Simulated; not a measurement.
# Magnetic starts on Pa

Several magnetic starts are tried on Pa.

Program: an electronic-structure code. Level of theory: PBE with U = 3.2 eV on Pa f, ortho-atomic projectors; plane waves, U on orthogonalised atomic orbitals unless named otherwise, collinear spin, no spin–orbit coupling. Results are calculated unless marked as measured.

## (1) The structure

Symmetry: I4/mmm, No. 139, tetragonal system. Conventional cell: a = 3.925 Å, b = 3.925 Å, c = 3.238 Å, α = 90.00°, β = 90.00°, γ = 90.00°. Pa has 10 Pa at 3.21 to 3.24 Å nearest.

Coordinates:

```cif
data_structure
_symmetry_space_group_name_H-M 'I4/mmm'
_symmetry_Int_Tables_number 139
_cell_length_a 3.9250
_cell_length_b 3.9250
_cell_length_c 3.2380
_cell_angle_alpha 90.000
_cell_angle_beta 90.000
_cell_angle_gamma 90.000
_cell_volume 49.88
loop_
_atom_site_label
_atom_site_type_symbol
_atom_site_symmetry_multiplicity
_atom_site_Wyckoff_symbol
_atom_site_fract_x
_atom_site_fract_y
_atom_site_fract_z
_atom_site_occupancy
Pa1 Pa 2 a 0.00000 0.00000 0.00000 1
```

For 5f shells spin–orbit coupling is as large as these effects and is left out here, so moments and couplings are those of a spin-only model.

## (2) A first run with parallel moments

One run in the crystal's own cell, under PBE with U = 3.2 eV on Pa f, ortho-atomic projectors, shows which elements keep a moment. Transition or f elements with 0.3 μB or more enter the spin model; moments induced on other atoms do not.

input.yaml reads:

```yaml
crystal:
  lattice:
    - [-1.9625, 1.9625, 1.619]
    - [1.9625, -1.9625, 1.619]
    - [1.9625, 1.9625, -1.619]
  atoms:
    - { symbol: Pa, position: [0.0, 0.0, 0.0], spin: 1.0 }
magnetization:
  spin_polarized: true
kpoints:
  mp_grid: { grid: [15, 15, 15] }
hamiltonian:
  xc: pbe
  hubbard:
    sites: [{ species: Pa, l: f, u_eff: 3.2 }]
    projectors: ortho-atomic
scf:
  occupations: { method: fermi_dirac, width: 0.1 }
output:
  eigenvalues: true
```

Command:

```console
$ dft run input.yaml --threads 4 --pin off --max-ram 10240MiB --backend cpu --events-out ev --progress --plain --runs-dir out
```

Numbers of over 12 decimals in the logs are rounded to 6 here.

The log of the run:

```text
band count auto-derived: 16, from the close of a first SCF at 11 (N_el = 13.0; filled up to band 7; 11 by the electrons, moments and atoms)
Engine: dft, aarch64-unknown-linux-gnu
Pseudopotentials: kind: paw
Pseudopotential: Pa, paw, valence charge 13, recommended cutoff 420 eV (normal), Pa.paw
Functional definition: PBE
  parameter kappa = 0.804
  parameter beta = 0.066725
  exchange = pbe_x(kappa = kappa, mu = beta*pi^2/3)
  correlation = pbe_c(beta = beta)
Crystal: 1 atoms, lattice volume = 24.942 Å³
Basis set: ecut = 420 eV, 513 PW (Γ)
Bands: 11, of which v1, the nominal top of the filled ones, is band 7 counted from 1 (6 counted from 0)
Symmetry: 16 space group operations
Space group: I4/mmm (ITA 139), of the structure as read, at distance tolerance 2.9e-5 Å
Magnetic group: BNS 139.531 (UNI 1191), of the structure as read, at distance tolerance 2.9e-5 Å
k-points: 288 of 3375
Non-local potential: Pa, projectors of the file, l = 0: 3, l = 1: 2, l = 2: 2, l = 3: 3
PAW form: soft (Blöchl's): semilocal exchange-correlation on the pseudo side does not see the compensation charge
PAW one-centre angular grid: Pa, 590 points (default); XC on 64 Gauss nodes
Initial density: superposition of atomic densities (chi_scale 0.1, normalization cell)
Starting moments: Σ|m| = 1 μB on 1 of 1 site
Initial wavefunctions: pseudopotential atomic-orbital guess
Functional: x = pbe(κ = 0.804, μ = 0.219515), c = pbe(β = 0.066725)
SCF iter   1: F=—  HF=-13646.710386 eV  |F-HF|=—  |Δ(HF+E_count)|=         —  Δρ=6.38e-2 (↑6.38e-2 ↓4.24e-2)  dr2=2.99e0  dr2_m=8.90e-2  M=0.358 μB ∫|m|=0.358 μB  β_m=0.30  ethr=3.10e-3  ⟨swp⟩=5.0  Hψ=32612  notcnv=0
preconditioner: auto → none  [metal: Δε(μ)=0.006 eV  Ē_g=13.149 eV  σ=0.100 eV  W_gap=0.01  n_scr=4 (ndim 8)  ℏωp=24.7 eV  f_vac=0.000  D(μ)=1.27/eV (n_scr^D=12)  sad-step TF]
SCF iter   2: F=—  HF=-13646.282783 eV  |F-HF|=—  |Δ(HF+E_count)|=   4.28e-1  Δρ=4.48e-2 (↑4.48e-2 ↓3.00e-2)  dr2=1.48e0  dr2_m=4.74e-2  M=0.315 μB ∫|m|=0.315 μB  β_m=0.30  ethr=3.10e-3  ⟨swp⟩=3.0  Hψ=16505  notcnv=0
SCF iter   3: F=—  HF=-13645.770049 eV  |F-HF|=—  |Δ(HF+E_count)|=   5.13e-1  Δρ=1.28e-2 (↑1.28e-2 ↓1.14e-2)  dr2=7.74e-2  dr2_m=1.34e-2  M=0.387 μB ∫|m|=0.387 μB  β_m=0.30  ethr=3.10e-3  ⟨swp⟩=4.3  Hψ=17658  notcnv=0
SCF iter   4: F=—  HF=-13645.819776 eV  |F-HF|=—  |Δ(HF+E_count)|=   4.97e-2  Δρ=8.01e-3 (↑8.01e-3 ↓7.29e-3)  dr2=4.45e-3  dr2_m=1.14e-2  M=0.307 μB ∫|m|=0.307 μB  β_m=0.30  ethr=5.95e-4  ⟨swp⟩=3.3  Hψ=14772  notcnv=0  defer=1
SCF iter   5: F=—  HF=-13645.856499 eV  |F-HF|=—  |Δ(HF+E_count)|=   3.67e-2  Δρ=6.76e-3 (↑5.36e-3 ↓6.76e-3)  dr2=4.83e-3  dr2_m=7.44e-3  M=0.274 μB ∫|m|=0.274 μB  β_m=0.30  ethr=3.42e-5  ⟨swp⟩=2.7  Hψ=13972  notcnv=0
[...]
SCF iter   4: F=-13645.888430 eV  HF=-13645.888430 eV  |F-HF|=1.19e-9  |Δ(HF+E_count)|=   4.18e-9  Δρ=1.93e-6 (↑6.74e-7 ↓1.93e-6)  dr2=1.73e-9  dr2_m=1.50e-10  M=0.000 μB ∫|m|=0.000 μB  β_m=0.68  ethr=3.97e-12  ⟨swp⟩=1.0  Hψ=25212  notcnv=0
iter 5 did not close the SCF: its close was put off for a magnetic moment that had not settled (scf_convergence_deferred on its scf_iter line)
SCF iter   5: F=-13645.888430 eV  HF=-13645.888430 eV  |F-HF|=3.64e-11  |Δ(HF+E_count)|=  3.53e-10  Δρ=5.06e-7 (↑5.06e-7 ↓4.43e-7)  dr2=1.18e-11  dr2_m=4.46e-11  M=0.000 μB ∫|m|=0.000 μB  β_m=0.84  ethr=3.97e-12  ⟨swp⟩=1.0  Hψ=24680  notcnv=0
SCF iter   6: F=-13645.888430 eV  HF=-13645.888430 eV  |F-HF|=1.09e-11  |Δ(HF+E_count)|=  6.00e-11  Δρ=9.69e-8 (↑9.69e-8 ↓8.39e-8)  dr2=2.26e-13  dr2_m=1.82e-12  M=0.000 μB ∫|m|=0.000 μB  ethr=1.00e-12  ⟨swp⟩=1.0  Hψ=20736  notcnv=0
SCF 2 converged in 6 iterations: F = -13645.888430 eV  dr2 = 2.26e-13
WARN: the starting moments were not kept: the SCF closed with an absolute magnetisation of 2.7e-6 μB, where they sum to 1 μB in size (1 site). That is at most 0.1 of that sum. Measured as dr2_m measures the in/out step, that magnetisation stands 1.5e-12 eV from none, at or under the dr2_threshold of 1.0e-7 eV: it is no larger than a step whose dr2_m would equal this threshold. The system may hold no moment; this SCF  [...]
SCF converged after 22 iterations (16 of them on 11 bands)
Magnetization: 0.0000 μB (6.5000 up, 6.5000 down)
Absolute magnetization: 0.0000 μB (∫|ρ↑−ρ↓|, with the PAW one-centre terms)
Spin contamination: 0.0000 ħ² per cell (⟨S²⟩ above its minimum at these occupations)
Per-site moments (μB) at R_I (Å): [(1.9972195316412937e-6, 1.325401)]
Free energy (F): -13645.888430 eV
Harris-Foulkes:  -13645.888430 eV  (|F-HF|=1.09e-11)
Internal energy: -13645.833087 eV  (E = F + TS)
E sigma→0 (E₀):  -13645.860758 eV
Entropy (-TS):   -0.055344 eV (-55.344 meV/atom)
Fermi energy:    20.583351 eV
--- Per-component energies (eV) ---
  E_band       = 60.263857
  E_kinetic    = 252.428748
  E_local      = -274.489687  (includes V_loc(G=0)·N_el)
  E_nonlocal   = 180.652750
  E_hartree    = 88.608505
  E_xc         = -239.167238
  E_vxc        = -183.604193  (∫ρ·V_xc dr)
  E_hubbard    = 1.718800  (on-site DFT+U / exact-exchange correction)
  E_vhub       = 1.490638  (the Hubbard potential's part of the band-sum identity)
  E_paw        = -12454.483586  (= ΣΔE_a)
  E_vpaw       = -93.431420  (= ΣTr[D̂ρ^β])
  E_aug_tail   = 0.000003  (compensation charges beyond the density's cutoff)
  E_ewald      = -1201.101381
  E_smearing   = -0.055344  (= −TS)
  E_closure    = 0.000000  (closes the sum)
  Σ components = -13645.888430   (vs F -13645.888430, Δ=0.00e0)
--- Band table (eV; the first three rows and the last of 576) ---
  k-point 0 ↑: bands = [... 3 lower, 3.5791, 15.4562, 19.8840, 20.3204, 20.3204, 21.5046, 22.6442, 22.6442, ... 5 higher]
  k-point 1 ↑: bands = [... 3 lower, 3.5419, 15.7093, 19.7984, 20.3097, 20.4595, 21.4935, 22.5758, 22.6402, ... 5 higher]
  k-point 2 ↑: bands = [... 3 lower, 3.4385, 16.3211, 19.7193, 20.2824, 20.7675, 21.4608, 22.5315, 22.5506, ... 5 higher]
  k-point 287 ↓: bands = [... 3 lower, 1.9751, 16.1942, 16.7913, 21.4446, 21.8668, 21.8813, 22.3325, 22.7605, ... 5 higher]
Occupation matrices written to <dir>
```

It took 12 s on 4 threads of Arm Neoverse V1, shared host; peak memory 0.55 GiB.

No atom keeps a moment above 0.05 μB.

The run ends non-magnetic; no element reaches 0.3 μB.

## (3) Parallel start

The parallel start is run again with a narrower occupation width, which is kinder to small moments.

Changes to input.yaml since step 2:

```diff
@@ -17,3 +17,3 @@
 scf:
-  occupations: { method: fermi_dirac, width: 0.1 }
+  occupations: { method: fermi_dirac, width: 0.08 }
 output:
```

The log of the run:

```text
[...]
Crystal: 1 atoms, lattice volume = 24.942 Å³
Basis set: ecut = 420 eV, 513 PW (Γ)
Bands: 11, of which v1, the nominal top of the filled ones, is band 7 counted from 1 (6 counted from 0)
Symmetry: 16 space group operations
[...]
k-points: 288 of 3375
[...]
Starting moments: Σ|m| = 1 μB on 1 of 1 site
[...]
SCF iter   1: F=—  HF=-13646.702824 eV  |F-HF|=—  |Δ(HF+E_count)|=         —  Δρ=6.39e-2 (↑6.39e-2 ↓4.24e-2)  dr2=3.00e0  dr2_m=8.93e-2  M=0.356 μB ∫|m|=0.356 μB  β_m=0.30  ethr=3.10e-3  ⟨swp⟩=5.0  Hψ=32781  notcnv=0
[...]
SCF iter  16: F=-13645.878532 eV  HF=-13645.878532 eV  |F-HF|=9.75e-10  |Δ(HF+E_count)|=   3.26e-7  Δρ=8.01e-6 (↑8.01e-6 ↓3.64e-6)  dr2=1.86e-8  dr2_m=3.83e-9  M=0.000 μB ∫|m|=0.000 μB  ethr=7.69e-10  ⟨swp⟩=2.7  Hψ=30969  notcnv=0
SCF 1, on 11 bands, converged in 16 iterations: F = -13645.878532 eV; the run's SCF on all bands comes behind
[...]
SCF converged after 16 iterations
Magnetization: 0.0001 μB (6.5000 up, 6.5000 down)
Absolute magnetization: 0.0001 μB (∫|ρ↑−ρ↓|, with the PAW one-centre terms)
[...]
Per-site moments (μB) at R_I (Å): [(8.735190400798258e-5, 1.325401)]
Free energy (F): -13645.878532 eV
[...]
Internal energy: -13645.843585 eV  (E = F + TS)
E sigma→0 (E₀):  -13645.861059 eV
Entropy (-TS):   -0.034947 eV (-34.947 meV/atom)
Fermi energy:    20.588120 eV
[...]
--- Band table (eV; the first three rows and the last of 576) ---
  k-point 0 ↑: bands = [... 3 lower, 3.5772, 15.4562, 19.8831, 20.3157, 20.3157, 21.5017, 22.6397, 22.6397]
  k-point 1 ↑: bands = [... 3 lower, 3.5400, 15.7092, 19.7966, 20.3050, 20.4561, 21.4907, 22.5722, 22.6358]
  k-point 2 ↑: bands = [... 3 lower, 3.4366, 16.3209, 19.7168, 20.2777, 20.7653, 21.4583, 22.5277, 22.5488]
  k-point 287 ↓: bands = [... 3 lower, 1.9734, 16.1941, 16.7917, 21.4424, 21.8622, 21.8766, 22.3305, 22.7554]
Of that result alone: the search or the solves at the SCF's close seem to have found levels that the self-consistency loop had missed (the run counts 4). By its estimate they hold under 1e-12 electrons; where the run keeps them, the occupations were computed again with them
[...]
Bands: 16, of which v1, the nominal top of the filled ones, is band 7 counted from 1 (6 counted from 0)
[...]
SCF iter   6: F=-13645.878532 eV  HF=-13645.878532 eV  |F-HF|=7.28e-12  |Δ(HF+E_count)|=  2.36e-11  Δρ=1.16e-7 (↑1.16e-7 ↓1.01e-7)  dr2=6.64e-13  dr2_m=2.47e-12  M=0.000 μB ∫|m|=0.000 μB  ethr=1.00e-12  ⟨swp⟩=1.0  Hψ=20749  notcnv=0
SCF 2 converged in 6 iterations: F = -13645.878532 eV  dr2 = 6.64e-13
[...]
SCF converged after 22 iterations (16 of them on 11 bands)
Magnetization: 0.0000 μB (6.5000 up, 6.5000 down)
Absolute magnetization: 0.0000 μB (∫|ρ↑−ρ↓|, with the PAW one-centre terms)
[...]
Per-site moments (μB) at R_I (Å): [(1.956533926632379e-6, 1.325401)]
Free energy (F): -13645.878532 eV
[...]
Internal energy: -13645.843584 eV  (E = F + TS)
E sigma→0 (E₀):  -13645.861058 eV
Entropy (-TS):   -0.034948 eV (-34.948 meV/atom)
Fermi energy:    20.588092 eV
[...]
--- Band table (eV; the first three rows and the last of 576) ---
  k-point 0 ↑: bands = [... 3 lower, 3.5772, 15.4562, 19.8831, 20.3159, 20.3159, 21.5017, 22.6396, 22.6396, ... 5 higher]
  k-point 1 ↑: bands = [... 3 lower, 3.5400, 15.7092, 19.7966, 20.3052, 20.4563, 21.4907, 22.5721, 22.6357, ... 5 higher]
  k-point 2 ↑: bands = [... 3 lower, 3.4367, 16.3209, 19.7169, 20.2779, 20.7654, 21.4583, 22.5276, 22.5487, ... 5 higher]
  k-point 287 ↓: bands = [... 3 lower, 1.9734, 16.1941, 16.7918, 21.4423, 21.8621, 21.8766, 22.3305, 22.7551, ... 5 higher]
Occupation matrices written to <dir>
```

Run time: 11 s. Hardware: 4 threads; peak memory 0.55 GiB; 41 s of CPU time.

No atom keeps a moment above 0.05 μB.

The run ends non-magnetic.

## (4) Compensated q=(0,1/2,0) +− start

Some crystals lose a parallel moment but keep an opposed one, so this pattern is tried.

input.yaml, the sections that differ from step 3:

```yaml
crystal:
  lattice:
    - [-1.9625, 1.9625, 1.619]
    - [3.925, -3.925, 3.238]
    - [1.9625, 1.9625, -1.619]
  atoms:
    - { symbol: Pa, position: [0.0, 0.0, 0.0], spin: 1.0 }
    - { symbol: Pa, position: [0.0, 0.5, 0.0], spin: -1.0 }
kpoints:
  mp_grid: { grid: [16, 8, 16] }
output:
  eigenvalues: true
  write_density: true
  write_potential: true
  elf: true
  volumetric_format: npy
# magnetization, hamiltonian, scf: as in step 3
```

The log of the run:

```text
[...]
Crystal: 2 atoms, lattice volume = 49.883 Å³
Basis set: ecut = 420 eV, 1001 PW (Γ)
Bands: 18, of which v1, the nominal top of the filled ones, is band 13 counted from 1 (12 counted from 0)
Symmetry: 4 space group operations
[...]
k-points: 554 of 2048
[...]
Starting moments: Σ|m| = 2 μB on 2 of 2 sites
[...]
k-point 1 ↑: bands = [... 9 lower, 16.7252, 18.2422, 19.8041, 20.3060, 20.4406, 20.9791, 21.4919, 21.7087, ... 14 higher]
  k-point 2 ↑: bands = [... 9 lower, 17.0993, 18.5567, 19.7182, 20.2816, 20.7190, 20.8419, 21.4634, 21.6135, ... 14 higher]
  k-point 553 ↓: bands = [... 9 lower, 17.7048, 19.6758, 19.6758, 20.4254, 20.4254, 20.6193, 20.6193, 21.7825, ... 14 higher]
Occupation matrices written to <dir>
[key lines of the parts left out:]
SCF converged after 22 iterations (18 of them on 18 bands)
Magnetization: -0.0000 μB (13.0000 up, 13.0000 down)
Free energy (F): -27291.753858 eV
Fermi energy:    20.576471 eV
```

Run time: 63 s. Hardware: 4 threads; peak memory 1.7 GiB; 4.1 min of CPU time.

No atom keeps a moment above 0.05 μB.

The run ends non-magnetic.

## (5) Compensated q=(0,0,1/2) +− start

Some crystals lose a parallel moment but keep an opposed one, so this pattern is tried.

This run holds the same structure in another cell (b 6.426 → 3.213 Å, c 3.213 → 6.426 Å).

input.yaml, the sections that differ from step 4:

```yaml
crystal:
  lattice:
    - [-1.9625, 1.9625, 1.619]
    - [1.9625, -1.9625, 1.619]
    - [3.925, 3.925, -3.238]
  atoms:
    - { symbol: Pa, position: [0.0, 0.0, 0.0], spin: 1.0 }
    - { symbol: Pa, position: [0.0, 0.0, 0.5], spin: -1.0 }
kpoints:
  mp_grid: { grid: [16, 16, 8] }
output:
  eigenvalues: true
# magnetization, hamiltonian, scf: as in step 4
```

The log of the run:

```text
[...]
Crystal: 2 atoms, lattice volume = 49.883 Å³
Basis set: ecut = 420 eV, 991 PW (Γ)
Bands: 18, of which v1, the nominal top of the filled ones, is band 13 counted from 1 (12 counted from 0)
Symmetry: 8 space group operations
[...]
k-points: 333 of 2048
[...]
Starting moments: Σ|m| = 2 μB on 2 of 2 sites
[...]
k-point 1 ↑: bands = [... 9 lower, 17.0387, 19.8041, 20.2231, 20.3060, 20.4406, 21.0893, 21.2104, 21.4919, ... 14 higher]
  k-point 2 ↑: bands = [... 9 lower, 17.1088, 19.7182, 20.2172, 20.2816, 20.7190, 20.8990, 21.2474, 21.4634, ... 14 higher]
  k-point 332 ↓: bands = [... 9 lower, 17.5801, 18.3962, 18.3962, 20.5905, 20.5906, 21.4887, 21.4887, 22.1367, ... 14 higher]
Occupation matrices written to <dir>
[key lines of the parts left out:]
SCF converged after 21 iterations (17 of them on 18 bands)
Magnetization: 0.0000 μB (13.0000 up, 13.0000 down)
Free energy (F): -27291.753858 eV
Fermi energy:    20.576468 eV
```

Wall time 34 s (4 threads); peak memory 1.2 GiB.

No atom keeps a moment above 0.05 μB.

The run ends non-magnetic.

## (6) Outcome

```yaml
start_parallel: non-magnetic
start_compensated_q_0_1_over_2_0: non-magnetic
start_compensated_q_0_0_1_over_2: non-magnetic
```

**Reading.** Pa keeps no moment at this level from any start that finished. For 5f shells spin–orbit coupling is as large as these effects and is left out here, so moments and couplings are those of a spin-only model.

[Logs and program files are shortened in this print: banners, set-up blocks, solver, clock and traceback lines can be left out without a mark of their own.]

[Logs are printed without paths, hosts, clocks, repeated set-up lines and the standing remarks that a program may print on its own settings, such as how far it seeks lower states.]

[Hosts, paths, dates, database ids (printed as entryN), source tags and the programs' standing remarks are cut or masked in the printed files.]

[Where a cell is said to come from a database of computed structures, the database is the Materials Project.]
